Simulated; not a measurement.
# G0W0 on several functionals: In2S3 (R-3c), part 2 of 2

How much of the starting functional survives in the G0W0 gap of In2S3 (R-3c)?

G0W0 on several functionals, plane waves, PAW. Known limits of the many-body steps: not at the basis limit; mesh may overstate the screening; no spin-orbit coupling; coarse k mesh.

So far. Step 2 (G0W0 on LDA): The gap on the mesh goes from 0.48 eV to 1.19 eV, a correction of +0.70 eV. Between the two edge states, bare exchange in place of the xc potential would open the gap by 7.20 eV, and correlation takes back 6.49 eV. Step 3 (G0W0 on HSE06): Against the run with 2×2×2 mesh, 495 empty bands, screening to 100 eV, PAW set soft_1 files on LDA, the gap moves by +0.75 eV, while the start moved by +1.29 eV.

In doubt: masses and optical values from hybrid runs of this build are listed as unsure (steps 3, 4, 5), which bears on the screening that GW takes from such a start.

### Step 4. G0W0 on PBE0

This step: G0W0 on PBE0, plane waves, PAW; PAW set soft_1.

File input.yaml:

```yaml
crystal:
  lattice:
    - [3.2805, 1.8939975581, 5.8566666667]
    - [-3.2805, 1.8939975581, 5.8566666667]
    - [0.0, -3.7879951162, 5.8566666667]
  atoms:
    - { symbol: In, position: [0.3553784726, 0.3553784726, 0.3553784726] }
    - { symbol: In, position: [0.1446215274, 0.1446215274, 0.1446215274] }
    - { symbol: In, position: [0.6446215274, 0.6446215274, 0.6446215274] }
    - { symbol: In, position: [0.8553784726, 0.8553784726, 0.8553784726] }
    - { symbol: S, position: [0.5468948785, 0.9531051215, 0.25] }
    - { symbol: S, position: [0.25, 0.5468948785, 0.9531051215] }
    - { symbol: S, position: [0.9531051215, 0.25, 0.5468948785] }
    - { symbol: S, position: [0.4531051215, 0.0468948785, 0.75] }
    - { symbol: S, position: [0.75, 0.4531051215, 0.0468948785] }
    - { symbol: S, position: [0.0468948785, 0.75, 0.4531051215] }
kpoints:
  mp_grid: { grid: [2, 2, 2] }
hamiltonian:
  xc: pbe0
  pseudopotentials: { kind: paw, paw: { folder: soft_1 } }
scf:
  occupations: { method: fixed }
gw:
  n_empty_bands: 495
  ecut_chi: 100
  qp_bands: [v3, c3]
  qp_kpoints: band_edges
  screening: { model: contour_deformation }
```

Run with:

```
$ dft run input.yaml --threads 4 --pin off --max-ram 138240MiB --backend cuda --events-out ev --progress --plain --runs-dir out --devices 1 --max-vram 26GiB
```

Numbers of over 12 decimals in the logs are rounded to 6 here.

What it wrote:

```text
GPUs: using 1 of 1 available (devices: 1).
[...]
GPU FFT provider: cuFFT
GPU libraries: cuBLAS 13.8.2, cuFFT 12.4.0, cuSOLVER 12.3.4
Crystal: 10 atoms, lattice volume = 218.334 Å³
Basis set: ecut = 420 eV, 4243 PW (Γ)
Bands: 54, of which v1, the nominal top of the filled ones, is band 44 counted from 1 (43 counted from 0)
Symmetry: 12 space group operations
[...]
k-points: 4 of 8
[...]
1    42      5.1182   -18.2627     2.2247   -16.2718  0.7753     5.3512     5.3520  root
     1    43      5.9774   -18.6644     2.0909   -16.8152  0.7792     6.2184     6.2192  root
[...]
3    44      5.8526   -18.7486     2.1276   -16.8630  0.7790     6.0938     6.0946  root
     3    45     10.0906    -9.9219    -3.7365   -13.5449  0.8071     9.9772     9.9771  root
     3    46     10.0906    -9.9219    -3.7365   -13.5449  0.8071     9.9772     9.9771  root
     3    47     11.4766    -8.7387    -4.0736   -12.6312  0.8089    11.2959    11.2955  root
[key lines of the parts left out:]
Free energy (F): -27826.860275 eV
Fermi energy:    5.991661 eV
```

Elapsed: 29 s, on 1 × NVIDIA H100 80GB HBM3 (shared by 3 runs) with 4 threads of AMD EPYC 7R13 (Zen 3), shared host; peak memory 1.6 GiB; 39 s of CPU time.

Numbers from this step:

```yaml
bands_summed: 539
rpa_eps_infinity_on_this_mesh_eigenvalues: 6.922, 7.358, 7.358
plane_waves_in_the_screening_matrix: 495
g0w0_gap_on_the_mesh: 2.142 eV
k_of_the_valence_top: 0, -0.5, -0.5
k_of_the_conduction_bottom: 0, 0, 0
starting_gap_on_the_mesh: 2.467 eV
least_direct_g0w0_gap_on_the_computed_points: 2.196 eV
```

Against the run with 2×2×2 mesh, 495 empty bands, screening to 100 eV, PAW set soft_1 files on HSE06, the gap moves by +0.21 eV, while the start moved by +0.69 eV.

### Step 5. G0W0 on Hartree-Fock

This step: G0W0 on Hartree-Fock, plane waves, PAW; PAW set soft_1.

Edit input.yaml of step 4 so:

```diff
@@ -19,3 +19,3 @@
 hamiltonian:
-  xc: pbe0
+  xc: hf
   pseudopotentials: { kind: paw, paw: { folder: soft_1 } }
```

What it wrote:

```text
GPUs: using 1 of 1 available (devices: 1).
[...]
GPU FFT provider: cuFFT
GPU libraries: cuBLAS 13.8.2, cuFFT 12.4.0, cuSOLVER 12.3.4
Crystal: 10 atoms, lattice volume = 218.334 Å³
Basis set: ecut = 420 eV, 4243 PW (Γ)
Bands: 54, of which v1, the nominal top of the filled ones, is band 44 counted from 1 (43 counted from 0)
Symmetry: 12 space group operations
[...]
k-points: 4 of 8
[...]
1    42      3.1280   -18.5898     1.6673   -18.5122  0.8701     4.7088     4.7177  root
     1    43      4.1082   -18.8178     1.6249   -18.7281  0.8710     5.6354     5.6434  root
[...]
3    44      3.9642   -18.8464     1.6321   -18.7522  0.8710     5.4941     5.5021  root
     3    45     13.9496    -8.5835    -3.0741    -8.6605  0.8879    10.9765    10.9524  root
     3    46     13.9496    -8.5835    -3.0741    -8.6605  0.8879    10.9765    10.9524  root
     3    47     15.5185    -7.5165    -3.2042    -7.5919  0.8879    12.4186    12.3897  root
[key lines of the parts left out:]
Free energy (F): -27492.845542 eV
Fermi energy:    4.114384 eV
```

The job ended after 43 s (1 × NVIDIA H100 80GB HBM3 (shared by 3 runs) with 4 threads; peak memory 1.6 GiB).

Numbers from this step:

| Quantity | Value |
| --- | --- |
| bands summed | 539 |
| RPA ε∞ on this mesh (eigenvalues) | 3.010, 3.123, 3.123 |
| plane waves in the screening matrix | 495 |
| G0W0 gap on the mesh | 3.868 eV |
| k of the valence top | 0, 0, -0.5 |
| k of the conduction bottom | 0, 0, 0 |
| starting gap on the mesh | 8.517 eV |
| least direct G0W0 gap on the computed points | 3.916 eV |

Against the run with 2×2×2 mesh, 495 empty bands, screening to 100 eV, PAW set soft_1 files on PBE0, the gap moves by +1.73 eV, while the start moved by +6.05 eV.

### Step 6. Side by side

All on the 2×2×2 mesh with 495 empty bands and screening to 100 eV. Times are wall times on 1 × NVIDIA H100 80GB HBM3 (shared by 3 runs) with 4 threads of AMD EPYC 7R13 (Zen 3), shared host, good to a factor of about two.

```csv
start,starting gap (eV),shift (eV),G0W0 gap (eV),RPA ε∞ (harmonic mean),"Z (valence, conduction)",time
LDA,0.48,+0.70,1.19,41.52,"0.70, 0.74",7.6 s
HSE06,1.78,+0.16,1.94,8.62,"0.76, 0.80",29 s
PBE0,2.47,−0.32,2.14,7.21,"0.78, 0.81",29 s
Hartree-Fock,8.52,−4.65,3.87,3.08,"0.87, 0.89",43 s
```

The parts of the quasiparticle energy at the two band edges (eV; QP = start + Σx + Σc − Vxc):

```csv
run,edge,start,Σx,Σc,Vxc,Z,QP
LDA,valence top,6.75,-18.74,2.38,-16.17,0.70,6.56
LDA,conduction bottom,7.23,-11.93,-4.11,-16.57,0.74,7.75
HSE06,valence top,6.36,-18.79,2.21,-16.56,0.76,6.34
HSE06,conduction bottom,8.14,-11.27,-3.93,-15.35,0.80,8.28
PBE0,valence top,5.99,-18.80,2.10,-16.94,0.78,6.23
PBE0,conduction bottom,8.46,-11.26,-3.85,-15.02,0.81,8.37
Hartree-Fock,valence top,4.11,-18.82,1.62,-18.73,0.87,5.64
Hartree-Fock,conduction bottom,12.63,-10.11,-3.23,-10.22,0.89,9.51
```

For a hybrid start, Vxc holds its share of exact exchange.

### Step 7. Outcome

| Quantity | Value |
| --- | --- |
| G0W0@LDA | 1.19 eV (start 0.48 eV) |
| G0W0@HSE06 | 1.94 eV (start 1.78 eV) |
| G0W0@PBE0 | 2.14 eV (start 2.47 eV) |
| G0W0@Hartree-Fock | 3.87 eV (start 8.52 eV) |
| known limits | not at the basis limit; mesh may overstate the screening; no spin-orbit coupling; coarse k mesh |

**Reading.** The starting gaps span 8.03 eV and the G0W0 gaps 2.68 eV. Between LDA and Hartree-Fock, 2.68 eV of the 8.03 eV survives, 33 %. On PBE0 and Hartree-Fock the correction is negative: that start lies above its own G0W0 value. The smallest correction, +0.16 eV, is on HSE06, the start nearest to reproducing itself. Bands and cutoff are finite, so the gap is not at the basis limit. The miss can reach some tenths of an eV and take either sign; the mesh is an error of its own. The 2×2×2 mesh is coarse for this cell (its supercell is 14 Å along the shortest edge). The RPA ε∞ on it, from the LDA start, is 30.47 and 50.71; such meshes misread the long-range screening, most where the gap is narrow. The program warns that the mesh is coarse for exact exchange, which bears on the hybrid start's gap. For the LDA start: The RPA ε∞ on this mesh reaches over 25; with a narrow direct gap a coarse mesh can overstate it, and the correction is then too small. The many-body steps are scalar-relativistic: spin-orbit coupling is not in them.

[Paths, hosts, dates, memory and timing lines, banners, echoed tables and standing remarks are left out of the program output.]

[Logs are printed without paths, hosts, clocks, repeated set-up lines and the standing remarks that a program may print on its own settings, such as how far it seeks lower states.]

[Runs of the session that timed out or met a known fault of the program may be left out.]

[Cells called generated may have been cut or substituted from an entry of the Crystallography Open Database or the Materials Project.]

[Hosts, paths, dates, database ids (printed as entryN), source tags and the programs' standing remarks are cut or masked in the printed files.]
